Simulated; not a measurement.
Entries from a set of simulations; values are calculated unless marked as measured.

```xyz
2
Lattice="0.000 2.651 2.651 2.651 0.000 2.651 2.651 2.651 0.000" Properties=species:S:1:pos:R:3 pbc="T T T" subject="NaB (Fm-3m): relaxing the cell for a phonon run" method="DFT PBEsol, scalar-relativistic, plane waves, PAW; PAW set soft_1" program="unnamed code" settings_of_one_run="cutoff 420 eV, 16×16×16 k-mesh, Methfessel-Paxton occupations, smearing width 0.2 eV, PAW set soft 1" cost="3 runs, 5.8 s in all on 4 threads of Arm Neoverse V2, shared host (the runs of this entry)" notes="The PAW files were made for PBE and serve the other functionals too." space_group_after_relaxation_within_0p01_a="Fm-3m" lattice_constant_a="5.302 Å" lattice_constant_b="5.302 Å" lattice_constant_c="5.302 Å" volume_per_atom="18.6 Å³"
Na    0.000    0.000    0.000
B     2.651    2.651    2.651
```

[Logs are printed without paths, hosts, clocks, repeated set-up lines and the standing remarks that a program may print on its own settings, such as how far it seeks lower states.]

[Hosts, paths, dates, database ids (printed as entryN), source tags and the programs' standing remarks are cut or masked in the printed files.]
